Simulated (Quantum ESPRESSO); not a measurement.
**AlP under uniaxial strain along [110]**

How do the gap, the valleys and the masses of AlP change under stress along [110]? The cell was relaxed beforehand at this level; its volume lies 3.1 % over that of the starting entry.

Main program and level: Quantum ESPRESSO 7.5; DFT PBE, scalar-relativistic, plane waves, PseudoDojo norm-conserving pseudopotentials, table sr-pbe-0.4.1-standard.

The database entry behind the starting cell differs from later determinations by our own check (0.1 to 0.3 % short, probably kX units), so it need not match the best structure at ambient conditions.

## 1. The starting structure

It takes space group F-43m (No. 216, cubic). The conventional cell has a = 5.506 Å, b = 5.506 Å, c = 5.506 Å, α = 90.00°, β = 90.00°, γ = 90.00°. Nearest to Al lie 4 P at 2.38 Å. P has 4 Al at 2.38 Å nearest. Farther neighbours are not listed.

As a file:

```cif
data_structure
_symmetry_space_group_name_H-M 'P 1'
_symmetry_Int_Tables_number 1
_cell_length_a 3.8937
_cell_length_b 3.8937
_cell_length_c 3.8937
_cell_angle_alpha 60.000
_cell_angle_beta 60.000
_cell_angle_gamma 60.000
_cell_volume 41.74
loop_
_atom_site_label
_atom_site_type_symbol
_atom_site_fract_x
_atom_site_fract_y
_atom_site_fract_z
_atom_site_occupancy
Al1 Al 0.00000 0.00000 0.00000 1
P2 P 0.75000 0.75000 0.75000 1
```

## 2. Ground state

The ground state of the cell from which the strained cells are made.

scf.in reads:

```
&control
   calculation = 'scf'
   prefix = 'x'
   outdir = './tmp'
   pseudo_dir = './pseudo'
   tprnfor = .true.
   tstress = .true.
/
&system
   ibrav = 0
   nat = 2
   ntyp = 2
   ecutwfc = 44.0
   occupations = 'fixed'
   nbnd = 6
/
&electrons
   conv_thr = 1.0d-12
   mixing_beta = 0.7
   electron_maxstep = 100
/
ATOMIC_SPECIES
 Al     26.9815  Al.upf
 P      30.9738  P.upf
CELL_PARAMETERS angstrom
     0.000000000    2.753226799    2.753226799
     2.753226799    0.000000000    2.753226799
     2.753226799    2.753226799    0.000000000
ATOMIC_POSITIONS crystal
 Al     0.000000000   0.000000000   0.000000000
 P      0.750000000   0.750000000   0.750000000
K_POINTS automatic
 8 8 8 0 0 0
```

On the command line:

```
OMP_NUM_THREADS=1 mpirun -n 4 pw.x -nk 4 -in scf.in > scf.out
```

What it wrote:

```text
Program PWSCF v.7.5

     This program is part of the open-source Quantum ESPRESSO suite
     for quantum simulation of materials; please cite
         "P. Giannozzi et al., J. Phys.:Condens. Matter 21 395502 (2009);
         "P. Giannozzi et al., J. Phys.:Condens. Matter 29 465901 (2017);
         "P. Giannozzi et al., J. Chem. Phys. 152 154105 (2020);
     in publications or presentations arising from this work. More details at

     Message from routine setup:
[...]
Total force =     0.000000     Total SCF correction =     0.000000

     Computing stress (Cartesian axis) and pressure

          total   stress  (Ry/bohr**3)                   (kbar)     P=        0.02
[...]
-0.00000000   0.00000015   0.00000000           -0.00        0.02        0.00
   0.00000000   0.00000000   0.00000015            0.00        0.00        0.02

     Writing all to output data dir ./tmp/x.save/ :
     XML data file, charge density, pseudopotentials, collected wavefunctions

   JOB DONE.
[key lines of the parts left out:]
!    total energy              =     -18.57755176 Ry
convergence has been achieved in  13 iterations
```

Elapsed: 2.2 s, on 4 MPI ranks of Arm Neoverse V1, shared host; peak memory 0.08 GiB.

Numbers from this step:

- free energy: -252.7605 eV
- energy per atom: -126.3802 eV
- volume per atom: 20.87 Å³
- pressure: 0.002 GPa
- gap on the ground-state mesh: 1.625 eV

At this level the gap is 1.63 eV on the k-mesh of the self-consistent run, which can miss the band edges.

## 3. Cell, strain +0 %

The unstrained member of the series.

Changes to scf.in since step 2:

```diff
@@ -13,7 +13,8 @@
    ecutwfc = 44.0
-   occupations = 'fixed'
-   nbnd = 6
+   occupations = 'smearing'
+   smearing = 'gaussian'
+   degauss = 0.001
 /
 &electrons
-   conv_thr = 1.0d-12
+   conv_thr = 1.0d-10
    mixing_beta = 0.7
```

What it wrote:

```text
[banner, memory and clock lines left out]
Program PWSCF v.7.5

     Message from routine setup:
     using ibrav=0 with symmetry is DISCOURAGED, use correct ibrav instead

     G-vector sticks info

     bravais-lattice index     =            0
     lattice parameter (alat)  =       7.3579  a.u.
     unit-cell volume          =     281.6778 (a.u.)^3
     number of atoms/cell      =            2
     number of atomic types    =            2
[...]
Total force =     0.000000     Total SCF correction =     0.000000

     Computing stress (Cartesian axis) and pressure

          total   stress  (Ry/bohr**3)                   (kbar)     P=        0.02
   0.00000016  -0.00000000   0.00000000            0.02       -0.00        0.00
  -0.00000000   0.00000016   0.00000000           -0.00        0.02        0.00
   0.00000000   0.00000000   0.00000016            0.00        0.00        0.02

     XML data file, charge density, pseudopotentials, collected wavefunctions
[key lines of the parts left out:]
!    total energy              =     -18.57755176 Ry
the Fermi energy is     5.9307 ev
convergence has been achieved in   8 iterations
```

Wall time 1.9 s (4 MPI ranks); peak memory 0.08 GiB; 7.3 s of CPU time.

The pressure is 0.00 GPa.

The run ends at a pressure of 0.00 GPa.

## 4. Band edges, strain +0 %

Central differences along 13 directions give the curvature at each extremum. Two step lengths are used, which the caption names.

bands.in reads:

```
&control
  verbosity = 'high'
   calculation = 'bands'
   prefix = 'x'
   outdir = './tmp'
   pseudo_dir = './pseudo'
/
&system
  nbnd = 12
   ibrav = 0
   nat = 2
   ntyp = 2
   ecutwfc = 44.0
   occupations = 'smearing'
   smearing = 'gaussian'
   degauss = 0.001
/
&electrons
  diago_full_acc = .true.
  diago_thr_init = 1.0d-9
   conv_thr = 1.0d-10
   mixing_beta = 0.7
   electron_maxstep = 100
/
ATOMIC_SPECIES
 Al     26.9815  Al.upf
 P      30.9738  P.upf
CELL_PARAMETERS angstrom
     0.000000000    2.753226799    2.753226799
     2.753226799    0.000000000    2.753226799
     2.753226799    2.753226799    0.000000000
ATOMIC_POSITIONS crystal
 Al     0.000000000   0.000000000   0.000000000
 P      0.750000000   0.750000000   0.750000000
K_POINTS crystal
 106
   0.000000000 -0.500000000 -0.500000000 1
   0.000000000 -0.482472414 -0.482472414 1
   0.017527586 -0.500000000 -0.482472414 1
   0.017527586 -0.482472414 -0.500000000 1
   0.012393875 -0.487606125 -0.475212250 1
  -0.012393875 -0.487606125 -0.500000000 1
   0.012393875 -0.475212250 -0.487606125 1
  -0.012393875 -0.500000000 -0.487606125 1
      [... 98 more points cut here ...]
```

On the command line:

```
OMP_NUM_THREADS=1 mpirun -n 4 pw.x -nk 4 -in bands.in > bands.out
```

What it wrote:

```text
[banner, memory and clock lines left out]
Program PWSCF v.7.5

     Atomic positions and unit cell read from directory:
     ./tmp/x.save/

     Message from routine setup:
     using ibrav=0 with symmetry is DISCOURAGED, use correct ibrav instead

     G-vector sticks info

     bravais-lattice index     =            0
     lattice parameter (alat)  =       7.3579  a.u.
     unit-cell volume          =     281.6778 (a.u.)^3
     number of atoms/cell      =            2
     number of atomic types    =            2
     number of electrons       =         8.00
[...]
16.5074  16.8241  16.8241  17.4454

          k =-0.7071 0.0248 0.0000 (  1370 PWs)   bands (ev):

    -4.3213  -0.4264   2.7256   2.7285   6.4404   7.2942  15.5439  15.6099
    16.3025  16.6986  16.9562  17.5826

          k =-0.7071 0.0000 0.0248 (  1370 PWs)   bands (ev):

    -4.3213  -0.4264   2.7256   2.7285   6.4404   7.2942  15.5439  15.6099
    16.3025  16.6986  16.9562  17.5826

     [... levels at further points cut ...]
          k = 0.0107-0.0107-0.0107 (  1411 PWs)   bands (ev):

    -6.5707   4.7662   4.7888   4.7888   7.8800   9.3157   9.3189   9.3189
    13.5639  13.5639  14.9259  16.9387

     XML data file, pseudopotentials, collected wavefunctions
```

It took 5.8 s on 4 MPI ranks; peak memory 0.08 GiB; 23 s of CPU time.

Principal masses from central differences at 0.008 and 0.03 1/Å; none where several bands meet, where no mass tensor could be fitted or where the gap at the point is too small for a parabola; 0.04 and 0.08 1/Å away from Γ, extrapolated to zero step, since the plane-wave count jumps with k. Band extrema:

```csv
band,point,k1,k2,k3,valleys in the zone,degeneracy,E - E_VBM (eV),direct gap there (eV),m1 (m_e),m2 (m_e),m3 (m_e),DOS mass of one valley (m_e),conductivity mass (m_e),non-parabolicity (1/eV)
conduction,X,0,0.5,0.5,3,1,1.625,3.677,0.252,0.252,0.809,0.372,0.327,-
valence,Γ,0,0,0,1,3,0,3.07,-,-,-,-,-,-
```

The gap is 1.625 eV. Spin–orbit coupling, left out, would remix the top valence bands.

## 5. Cell, strain -0.5 %

The strain along the axis is imposed. The two axes across it are adjusted in a few runs until their stresses vanish, with the ions relaxed where symmetry leaves them free; the last run is shown.

The cell differs from the one that the last finished run ended in (c 3.894 → 3.874 Å).

relax.in reads:

```
&control
   calculation = 'relax'
   prefix = 'x'
   outdir = './tmp'
   pseudo_dir = './pseudo'
   tprnfor = .true.
   tstress = .true.
   forc_conv_thr = 1.5d-04
   etot_conv_thr = 1.0d-06
   nstep = 40
/
&system
   ibrav = 0
   nat = 2
   ntyp = 2
   ecutwfc = 44.0
   occupations = 'smearing'
   smearing = 'gaussian'
   degauss = 0.001
/
&electrons
   conv_thr = 1.0d-10
   mixing_beta = 0.7
   electron_maxstep = 100
/
&ions
/
ATOMIC_SPECIES
 Al     26.9815  Al.upf
 P      30.9738  P.upf
CELL_PARAMETERS angstrom
    -0.007158390    2.746619055    2.759421559
     2.746619055   -0.007158390    2.759421559
     2.739460665    2.739460665    0.000000000
ATOMIC_POSITIONS crystal
 Al     0.000000000   0.000000000   0.000000000
 P      0.750000000   0.750000000   0.750000000
K_POINTS automatic
 8 8 8 0 0 0
```

On the command line:

```
OMP_NUM_THREADS=1 mpirun -n 4 pw.x -nk 4 -in relax.in > relax.out
```

What it wrote:

```text
[banner, memory and clock lines left out]
Program PWSCF v.7.5

     Message from routine setup:
     using ibrav=0 with symmetry is DISCOURAGED, use correct ibrav instead

     G-vector sticks info

     bravais-lattice index     =            0
     lattice parameter (alat)  =       7.3574  a.u.
     unit-cell volume          =     280.9562 (a.u.)^3
     number of atoms/cell      =            2
     number of atomic types    =            2
[...]
bfgs converged in   4 scf cycles and   3 bfgs steps
     (criteria: energy <  1.0E-06 Ry, force <  1.5E-04 Ry/Bohr)

     End of BFGS Geometry Optimization

     Final energy             =     -18.5775214633 Ry

     File ./tmp/x.bfgs deleted, as requested
Begin final coordinates

ATOMIC_POSITIONS (crystal)
Al               0.0003786458        0.0003786458       -0.0003786458
P                0.7496213542        0.7496213542        0.7503786458
End final coordinates

     XML data file, charge density, pseudopotentials, collected wavefunctions
[key lines of the parts left out:]
!    total energy              =     -18.57752146 Ry
the Fermi energy is     5.9763 ev
convergence has been achieved in   5 iterations
```

It took 9.6 s on 4 MPI ranks; peak memory 0.21 GiB.

Hardly anything moved in the relaxation; the energy changed by under 0.2 meV an atom.

With a free strain of +0.02 % and +0.22 %, built into this cell, the stress on the free axes is gone.

## 6. Band edges, strain -0.5 %

bands.in reads:

```
&control
  verbosity = 'high'
   calculation = 'bands'
   prefix = 'x'
   outdir = './tmp'
   pseudo_dir = './pseudo'
/
&system
  nbnd = 12
   ibrav = 0
   nat = 2
   ntyp = 2
   ecutwfc = 44.0
   occupations = 'smearing'
   smearing = 'gaussian'
   degauss = 0.001
/
&electrons
  diago_full_acc = .true.
  diago_thr_init = 1.0d-9
   conv_thr = 1.0d-10
   mixing_beta = 0.7
   electron_maxstep = 100
/
ATOMIC_SPECIES
 Al     26.9815  Al.upf
 P      30.9738  P.upf
CELL_PARAMETERS angstrom
    -0.007158390    2.746619055    2.759421559
     2.746619055   -0.007158390    2.759421559
     2.739460665    2.739460665    0.000000000
ATOMIC_POSITIONS crystal
 Al     0.000378646   0.000378646  -0.000378646
 P      0.749621354   0.749621354   0.750378646
K_POINTS crystal
 159
   0.000000000  0.500000000  0.500000000 1
  -0.000045572  0.517485520  0.517439948 1
   0.017485520  0.499954428  0.517439948 1
   0.017567023  0.517567023  0.500000000 1
   0.012331906  0.512331906  0.524663811 1
  -0.012396354  0.512396354  0.500000000 1
   0.012389537  0.524785891  0.512331906 1
  -0.012453985  0.499942368  0.512331906 1
      [... 151 more points cut here ...]
```

On the command line:

```
OMP_NUM_THREADS=1 mpirun -n 4 pw.x -nk 4 -in bands.in > bands.out
```

What it wrote:

```text
[banner, memory and clock lines left out]
Program PWSCF v.7.5

     Atomic positions and unit cell read from directory:
     ./tmp/x.save/

     Message from routine setup:
     using ibrav=0 with symmetry is DISCOURAGED, use correct ibrav instead

     G-vector sticks info

     bravais-lattice index     =            0
     lattice parameter (alat)  =       7.3574  a.u.
     unit-cell volume          =     280.9562 (a.u.)^3
     number of atoms/cell      =            2
     number of atomic types    =            2
     number of electrons       =         8.00
[...]
16.5757  16.8284  16.8988  17.4725

          k = 0.7088 0.0266-0.0000 (  1366 PWs)   bands (ev):

    -4.2973  -0.4004   2.7338   2.7370   6.4517   7.3037  15.6049  15.6328
    16.3700  16.7099  17.0150  17.6074

          k = 0.7088 0.0018 0.0248 (  1366 PWs)   bands (ev):

    -4.2973  -0.4003   2.7340   2.7371   6.4516   7.3037  15.5434  15.6777
    16.3507  16.7664  16.9992  17.6130

     [... levels at further points cut ...]
          k = 0.0107-0.0107-0.0107 (  1397 PWs)   bands (ev):

    -6.5610   4.7760   4.7984   4.8417   7.9243   9.3111   9.3509   9.3764
    13.5496  13.6326  14.9675  16.9102

     XML data file, pseudopotentials, collected wavefunctions
```

Run time: 7.8 s. Hardware: 4 MPI ranks; peak memory 0.21 GiB; 31 s of CPU time.

Principal masses from central differences at 0.008 and 0.03 1/Å; none where several bands meet, where no mass tensor could be fitted or where the gap at the point is too small for a parabola; 0.04 and 0.08 1/Å away from Γ, extrapolated to zero step, since the plane-wave count jumps with k; none for the valence maximum, since another band lies close below it and the curvature changes within a few kT or between the two step lengths. Band extrema:

```csv
band,point,k1,k2,k3,valleys in the zone,degeneracy,E - E_VBM (eV),direct gap there (eV),m1 (m_e),m2 (m_e),m3 (m_e),DOS mass of one valley (m_e),conductivity mass (m_e),non-parabolicity (1/eV)
conduction,X,0,0.5,0.5,2,1,1.583,3.68,0.252,0.253,0.806,0.372,0.328,-
conduction,X,0.5,0.5,0,1,1,1.606,3.639,0.235,0.268,0.805,0.37,0.325,-
valence,Γ,0,0,0,1,1,0,3.061,-,-,-,-,-,-
```

The gap is 1.583 eV, -42 meV against the first member of the series.

## 7. Cell, strain +0.5 %

The cell differs from the one that the last finished run ended in (c 3.874 → 3.913 Å, α 60.2 → 59.8°, β 60.2 → 59.8°).

Changes to relax.in since step 5:

```diff
@@ -31,5 +31,5 @@
 CELL_PARAMETERS angstrom
-    -0.007158390    2.746619055    2.759421559
-     2.746619055   -0.007158390    2.759421559
-     2.739460665    2.739460665    0.000000000
+     0.007158390    2.759834543    2.747032039
+     2.759834543    0.007158390    2.747032039
+     2.766992933    2.766992933    0.000000000
 ATOMIC_POSITIONS crystal
```

On the command line:

```
OMP_NUM_THREADS=1 mpirun -n 4 pw.x -nk 4 -in relax.in > relax.out
```

What it wrote:

```text
[banner, memory and clock lines left out]
Program PWSCF v.7.5

     Message from routine setup:
     using ibrav=0 with symmetry is DISCOURAGED, use correct ibrav instead

     G-vector sticks info

     bravais-lattice index     =            0
     lattice parameter (alat)  =       7.3585  a.u.
     unit-cell volume          =     282.3927 (a.u.)^3
     number of atoms/cell      =            2
     number of atomic types    =            2
[...]
bfgs converged in   4 scf cycles and   3 bfgs steps
     (criteria: energy <  1.0E-06 Ry, force <  1.5E-04 Ry/Bohr)

     End of BFGS Geometry Optimization

     Final energy             =     -18.5775224277 Ry

     File ./tmp/x.bfgs deleted, as requested
Begin final coordinates

ATOMIC_POSITIONS (crystal)
Al              -0.0003759706       -0.0003759706        0.0003759706
P                0.7503759706        0.7503759706        0.7496240294
End final coordinates

     XML data file, charge density, pseudopotentials, collected wavefunctions
[key lines of the parts left out:]
!    total energy              =     -18.57752243 Ry
the Fermi energy is     5.9218 ev
convergence has been achieved in   5 iterations
```

Wall time 9.4 s (4 MPI ranks); peak memory 0.21 GiB.

No atom moved by 0.005 Å in the relaxation.

With a free strain of -0.02 % and -0.22 %, built into this cell, the stress on the free axes is gone.

## 8. Band edges, strain +0.5 %

bands.in reads:

```
&control
  verbosity = 'high'
   calculation = 'bands'
   prefix = 'x'
   outdir = './tmp'
   pseudo_dir = './pseudo'
/
&system
  nbnd = 12
   ibrav = 0
   nat = 2
   ntyp = 2
   ecutwfc = 44.0
   occupations = 'smearing'
   smearing = 'gaussian'
   degauss = 0.001
/
&electrons
  diago_full_acc = .true.
  diago_thr_init = 1.0d-9
   conv_thr = 1.0d-10
   mixing_beta = 0.7
   electron_maxstep = 100
/
ATOMIC_SPECIES
 Al     26.9815  Al.upf
 P      30.9738  P.upf
CELL_PARAMETERS angstrom
     0.007158390    2.759834543    2.747032039
     2.759834543    0.007158390    2.747032039
     2.766992933    2.766992933    0.000000000
ATOMIC_POSITIONS crystal
 Al    -0.000375971  -0.000375971   0.000375971
 P      0.750375971   0.750375971   0.749624029
K_POINTS crystal
 159
   0.000000000  0.500000000  0.500000000 1
   0.000045572  0.517569652  0.517615224 1
   0.017569652  0.500045572  0.517615224 1
   0.017488149  0.517488149  0.500000000 1
   0.012455844  0.512455844  0.524911689 1
  -0.012391396  0.512391396  0.500000000 1
   0.012398213  0.524789609  0.512455844 1
  -0.012333765  0.500057632  0.512455844 1
      [... 151 more points cut here ...]
```

On the command line:

```
OMP_NUM_THREADS=1 mpirun -n 4 pw.x -nk 4 -in bands.in > bands.out
```

What it wrote:

```text
[banner, memory and clock lines left out]
Program PWSCF v.7.5

     Atomic positions and unit cell read from directory:
     ./tmp/x.save/

     Message from routine setup:
     using ibrav=0 with symmetry is DISCOURAGED, use correct ibrav instead

     G-vector sticks info

     bravais-lattice index     =            0
     lattice parameter (alat)  =       7.3585  a.u.
     unit-cell volume          =     282.3927 (a.u.)^3
     number of atoms/cell      =            2
     number of atomic types    =            2
     number of electrons       =         8.00
[...]
16.4422  16.7481  16.8220  17.4198

          k = 0.7055 0.0230-0.0000 (  1380 PWs)   bands (ev):

    -4.3447  -0.4519   2.7176   2.7208   6.4294   7.2851  15.4558  15.5974
    16.2440  16.6904  16.8940  17.5580

          k = 0.7055-0.0018 0.0248 (  1374 PWs)   bands (ev):

    -4.3447  -0.4520   2.7177   2.7205   6.4295   7.2851  15.5308  15.5399
    16.2578  16.6297  16.9191  17.5524

     [... levels at further points cut ...]
          k = 0.0107-0.0107-0.0107 (  1409 PWs)   bands (ev):

    -6.5801   4.7378   4.7562   4.7792   7.8331   9.2631   9.2885   9.3227
    13.4967  13.5777  14.8852  16.8718

     XML data file, pseudopotentials, collected wavefunctions
```

Wall time 9.5 s (4 MPI ranks); peak memory 0.21 GiB.

Principal masses from central differences at 0.008 and 0.03 1/Å; none where several bands meet, where no mass tensor could be fitted or where the gap at the point is too small for a parabola; 0.04 and 0.08 1/Å away from Γ, extrapolated to zero step, since the plane-wave count jumps with k. Band extrema:

```csv
band,point,k1,k2,k3,valleys in the zone,degeneracy,E - E_VBM (eV),direct gap there (eV),m1 (m_e),m2 (m_e),m3 (m_e),DOS mass of one valley (m_e),conductivity mass (m_e),non-parabolicity (1/eV)
conduction,X,0,0.5,0.5,2,1,1.623,3.674,0.251,0.252,0.81,0.372,0.327,-
conduction,X,0.5,0.5,0,1,1,1.598,3.65,0.238,0.272,0.811,0.375,0.33,-
valence,Γ,0,0,0,1,2,0,3.033,-,-,-,-,-,-
```

The gap is 1.598 eV, -27 meV against the first member of the series.

(Continued in part 2 of 3.)

[Launcher and loader lines and one remark on files are left out of these logs.]

[Logs are printed without paths, hosts, clocks, repeated set-up lines and the standing remarks that a program may print on its own settings, such as how far it seeks lower states.]

[Hosts, paths, dates, database ids (printed as entryN), source tags and the programs' standing remarks are cut or masked in the printed files.]
